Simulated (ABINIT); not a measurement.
# A GW chain in ABINIT: SnS2 (Berndtite-2T)

How does a plane-wave GW calculation on SnS2 (Berndtite-2T) run from the first input to the gap?

Calculated with ABINIT 10.8.3; PBE and many-body steps on it, plane waves.

The database entry behind the starting cell differs from later determinations by our own check (c about 0.5 % short), so it need not match the best structure at ambient conditions.

### 1. Set-up

It takes space group P-3m1 (No. 164, trigonal). Conventional cell: a = 3.639 Å, b = 3.639 Å, c = 5.868 Å, α = 90.00°, β = 90.00°, γ = 120.00°. Nearest to Sn lie 6 S at 2.56 Å. Nearest to S lie 3 Sn at 2.56 Å. Farther neighbours and most contacts between anions are not listed.

The cell and positions come from the Crystallography Open Database and are kept as given unless a step says otherwise.

### 2. Ground state

This step: ABINIT 10.8.3; DFT, PBE, plane waves, norm-conserving pseudopotentials.

The ground-state density comes first.

The input, run.abi:

```
acell 3*1.0 Angstrom
rprim 
  3.639000000016 -0.000000000004 0.000000000000
  -1.819500000005 3.151466444388 0.000000000000
  0.000000000000 0.000000000000 5.868000000000
ntypat 2
znucl 50 16
natom 3
typat 1 2 2
xred 
  0.000000000000 0.000000000000 0.000000000000
  0.333333333333 0.666666666667 0.250000000000
  0.666666666667 0.333333333333 0.750000000000
pp_dirpath "pseudos"
pseudos "Sn.upf, S.upf"
ecut 38
ngkpt 6 6 4
nshiftk 1
shiftk 0 0 0
kptopt 1
chksymbreak 0
nband 22
occopt 1
tolvrs 1e-10
nstep 60
prtwf 0
optforces 0
optstress 0
indata_prefix "in"
outdata_prefix "out"
tmpdata_prefix "tmp"
```

Run with:

```sh
$ OMP_NUM_THREADS=1 mpirun -n 4 abinit run.abi > log
```

Numbers of over 12 decimals in the logs are rounded to 6 here.

The log of the run:

```text
.Version 10.8.3 of ABINIT. v10.8.2 released Aug 2026.

 Symmetries : space group P-3 m 1 (#164); Bravais hP (primitive hexag.)
================================================================================
 Values of the parameters that define the memory need of the present run
     intxc =       0    ionmov =       0      iscf =       7    lmnmax =       6
     lnmax =       6     mgfft =      64  mpssoang =       3    mqgrid =    3078
     natom =       3  nloc_mem =       1    nspden =       1   nspinor =       1
    nsppol =       1      nsym =      12    n1xccc =    2501    ntypat =       2
    occopt =       1   xclevel =       2
-    mband =          22        mffmem =           1         mkmem =           6
       mpw =        5137          nfft =      102400          nkpt =          24
================================================================================
  Rough estimation (10% accuracy) of disk space for files :
================================================================================

--------------------------------------------------------------------------------
------------- Echo of variables that govern the present computation ------------
--------------------------------------------------------------------------------
 -outvars: echo values of preprocessed input variables --------
            acell      1.8897261259E+00  1.8897261259E+00  1.8897261259E+00 Bohr

      chksymbreak           0
             ecut      3.80000000E+01 Hartree
-          fftalg         312

              ixc     -101130
              kpt      0.00000000E+00  0.00000000E+00  0.00000000E+00
                       1.66666667E-01  0.00000000E+00  0.00000000E+00
                       3.33333333E-01  0.00000000E+00  0.00000000E+00
                       5.00000000E-01  0.00000000E+00  0.00000000E+00
                       1.66666667E-01  1.66666667E-01  0.00000000E+00
                       3.33333333E-01  1.66666667E-01  0.00000000E+00
                       3.33333333E-01  3.33333333E-01  0.00000000E+00
                       0.00000000E+00  0.00000000E+00  2.50000000E-01
                       1.66666667E-01  0.00000000E+00  2.50000000E-01
   [... 13 further rows ...]
                       3.33333333E-01  1.66666667E-01  5.00000000E-01
                       3.33333333E-01  3.33333333E-01  5.00000000E-01
         kptrlatt        6    0    0      0    6    0      0    0    4
          kptrlen      4.12602802E+01
P           mkmem           6
            natom           3
            nband          22
            ngfft          40      40      64
             nkpt          24
            nstep          60
             nsym          12
           ntypat           2
              occ      2.000000  2.000000  2.000000  2.000000  2.000000  2.000000
                       2.000000  2.000000  2.000000  2.000000  2.000000  2.000000
                       2.000000  2.000000  2.000000  2.000000  2.000000  0.000000
                       0.000000  0.000000  0.000000  0.000000
        optforces           0
        optstress           0
            prtwf           0
            rprim      3.6390000000E+00 -4.0000000000E-12  0.0000000000E+00
[...]
spgroup         164

           tolvrs      1.00000000E-10

             xred      0.0000000000E+00  0.0000000000E+00  0.0000000000E+00
[...]
znucl       50.00000   16.00000

================================================================================

 chkinp: Checking input parameters for consistency.

================================================================================
== DATASET  1 ==================================================================
-   mpi_nproc: 4, omp_nthreads: 1 (-1 if OMP is not activated)

--- !DatasetInfo
iteration_state: {dtset: 1, }
dimensions: {natom: 3, nkpt: 24, mband: 22, nsppol: 1, nspinor: 1, nspden: 1, mpw: 5137, }
cutoff_energies: {ecut:  38.0, pawecutdg:  -1.0, }
electrons: {nelect:   3.40000000E+01, charge:   0.00000000E+00, occopt:   1.00000000E+00, tsmear:   1.00000000E-02, }

 Real(R)+Recip(G) space primitive vectors, cartesian coordinates (Bohr,Bohr^-1):
 R(1)=  6.8767134  0.0000000  0.0000000  G(1)=  0.1454183  0.0839573  0.0000000
 R(2)= -3.4383567  5.9554085  0.0000000  G(2)=  0.0000000  0.1679146  0.0000000
 R(3)=  0.0000000  0.0000000 11.0889129  G(3)=  0.0000000  0.0000000  0.0901802
 Unit cell volume ucvol=  4.5413131E+02 bohr^3
 Angles (23,13,12)=  9.00000000E+01  9.00000000E+01  1.20000000E+02 degrees

 getcut: wavevector=  0.0000  0.0000  0.0000  ngfft=  40  40  64
         ecut(hartree)=     38.000   => boxcut(ratio)=   2.07986

--- Pseudopotential description ------------------------------------------------
- Sn Generated using ONCVPSP code by D. R. Hamann
- 50.00000  22.00000  171031                  znucl, zion, pspdat
12 -101130 2 -1 1628                          pspcod,pspxc,lmax,lloc,mmax
     nproj     2     2     2
  pspatm : epsatm=   27.31087254
         --- l  ekb(1:nproj) -->
[...]
pspatm: atomic psp has been read  and splines computed

- S Generated using ONCVPSP code by D. R. Hamann
- 16.00000   6.00000  220131                  znucl, zion, pspdat
12 -101130 2 -1 1148                          pspcod,pspxc,lmax,lloc,mmax
     nproj     2     2     2
  pspatm : epsatm=    9.04179067
         --- l  ekb(1:nproj) -->
[...]
pspatm: atomic psp has been read  and splines computed

   1.54341143E+03                                ecore*ucvol(ha*bohr**3)
--------------------------------------------------------------------------------

_setup2: Arith. and geom. avg. npw (full set) are    5081.979    5081.955

================================================================================

--- !BeginCycle
iteration_state: {dtset: 1, }
solver: {iscf: 7, nstep: 60, nline: 4, wfoptalg: 0, }
tolerances: {tolvrs: 1.00E-10, }

     iter   Etot(hartree)      deltaE(h)  residm     vres2
 ETOT  1  -243.09559311111    -2.431E+02 3.135E-01 3.177E+02
 ETOT  2  -243.60106327769    -5.055E-01 2.625E-02 7.136E+01
 ETOT  3  -243.60848805331    -7.425E-03 1.358E-03 1.043E+00
 ETOT  4  -243.60855141526    -6.336E-05 9.479E-04 7.128E-02
 ETOT  5  -243.60855426352    -2.848E-06 2.441E-03 2.018E-02
 ETOT  6  -243.60855780929    -3.546E-06 7.757E-04 3.293E-03
 ETOT  7  -243.60855805948    -2.502E-07 1.059E-03 6.558E-05
 ETOT  8  -243.60855806143    -1.949E-09 2.027E-04 2.770E-05
 ETOT  9  -243.60855806284    -1.411E-09 2.233E-04 8.675E-08
 ETOT 10  -243.60855806286    -1.825E-11 5.654E-05 2.955E-09
 ETOT 11  -243.60855806287    -9.976E-12 4.035E-05 5.027E-11

 At SCF step   11       vres2   =  5.03E-11 < tolvrs=  1.00E-10 =>converged.

--- !ResultsGS
iteration_state: {dtset: 1, }
comment   : Summary of ground state results
lattice_vectors:
- [  6.8767134,  -0.0000000,   0.0000000, ]
- [ -3.4383567,   5.9554085,   0.0000000, ]
- [  0.0000000,   0.0000000,  11.0889129, ]
lattice_lengths: [   6.87671,    6.87671,   11.08891, ]
lattice_angles: [ 90.000,  90.000, 120.000, ] # degrees, (23, 13, 12)
lattice_volume:   4.5413131E+02
convergence: {deltae: -9.976E-12, res2:  5.027E-11, residm:  4.035E-05, diffor:  0.000E+00, }
etotal    :  -2.43608558E+02
entropy   :   0.00000000E+00
fermie    :   1.78658555E-01
cartesian_stress_tensor: null
pressure_GPa: null
xred      :
- [  0.0000E+00,   0.0000E+00,   0.0000E+00, Sn]
- [  3.3333E-01,   6.6667E-01,   2.5000E-01,  S]
- [  6.6667E-01,   3.3333E-01,   7.5000E-01,  S]
cartesian_forces: null
force_length_stats: {min: null, max: null, mean: null, }

 Integrated electronic density in atomic spheres:
 ------------------------------------------------
 Atom  Sphere_radius  Integrated_density
[...]
2        2.00000          3.88071447
    3        2.00000          3.88071447
================================================================================

 ----iterations are completed or convergence reached----

 Mean square residual over all n,k,spin=   19.239E-08; max=  40.351E-06
 reduced coordinates (array xred) for    3 atoms
       0.000000000000      0.000000000000      0.000000000000
       0.333333333333      0.666666666667      0.250000000000
       0.666666666667      0.333333333333      0.750000000000
 rms dE/dt=  0.0000E+00; max dE/dt=  0.0000E+00; dE/dt below (all hartree)
    1       0.000000000000      0.000000000000      0.000000000000
    2       0.000000000000      0.000000000000      0.000000000000
    3       0.000000000000      0.000000000000      0.000000000000

 cartesian coordinates (angstrom) at end:
    1      0.000000     0.000000     0.000000
    2      2e-12     2.100978     1.467000
    3      1.819500     1.050489     4.401000
 length scales=  1.889726125908  1.889726125908  1.889726125908 bohr
              =  1.000000000000  1.000000000000  1.000000000000 angstroms
 prteigrs : about to open file out_EIG
 Fermi (or HOMO) energy (hartree) =   0.17866   Average Vxc (hartree)=  -0.36254
 Eigenvalues (hartree) for nkpt=  24  k points:
 kpt#   1, nband= 22, wtk=  0.00694, kpt=  0.0000  0.0000  0.0000 (reduced coord)
  -4.56227   -2.93695   -2.93695   -2.93674   -0.59303   -0.59303   -0.59136   -0.59033
  -0.59033   -0.33160   -0.25474   -0.02983    0.15448    0.15448    0.16447    0.16447
   0.17866    0.25094    0.31295    0.37835    0.37835    0.50567
 prteigrs : prtvol=0 or 1, do not print more k-points.

--- !EnergyTerms
iteration_state     : {dtset: 1, }
comment             : Components of total free energy in Hartree
kinetic             :  8.49631879965580E+01
hartree             :  1.00382262261011E+02
xc                  : -3.33464999965452E+01
Ewald energy        : -1.11605022302957E+02
psp_core            :  3.39860163981790E+00
local_psp           : -2.84323258713377E+02
non_local_psp       : -3.07782894738021E+00
total_energy        : -2.43608558062872E+02
total_energy_eV     : -6.62892656627530E+03
band_energy         : -3.27414052658095E+01

== END DATASET(S) ==============================================================
================================================================================

 -outvars: echo values of variables after computation  --------
           etotal     -2.4360855806E+02
            nband          22
             nkpt          24
          spgroup         164
 [... the other variables as echoed above ...]

 Calculation completed.
```

Elapsed: 28 s, on 4 MPI ranks of Arm Neoverse V1, shared host; peak memory 0.36 GiB; 1.8 min of CPU time.

This step gave:

```
total energy               : -6628.9266 eV
gap                        : 1.461 eV
k of the valence top       : 0, 0, 0
k of the conduction bottom : 0.5, 0, 0.25
least direct gap           : 1.946 eV
```

The gap is indirect, with the least direct gap 0.49 eV higher.

(Part 1 of 3 ends here.)

[Paths, hosts, dates, memory and timing lines, banners, echoed tables and standing remarks are left out of the program output.]

[Logs are printed without paths, hosts, clocks, repeated set-up lines and the standing remarks that a program may print on its own settings, such as how far it seeks lower states.]

[Runs of the session that timed out or met a known fault of the program may be left out.]

[Hosts, paths, dates, database ids (printed as entryN), source tags and the programs' standing remarks are cut or masked in the printed files.]

[G0W0 gaps are taken among the corrected bands and points alone; a level outside them can change the order at an edge.]

[Where the unnamed code stands beside ABINIT at settings called matched, ABINIT's density can come from a denser mesh and the files from another edition; pairs whose starting gaps differed by over 0.03 eV were left out, so agreement reads better than it is.]
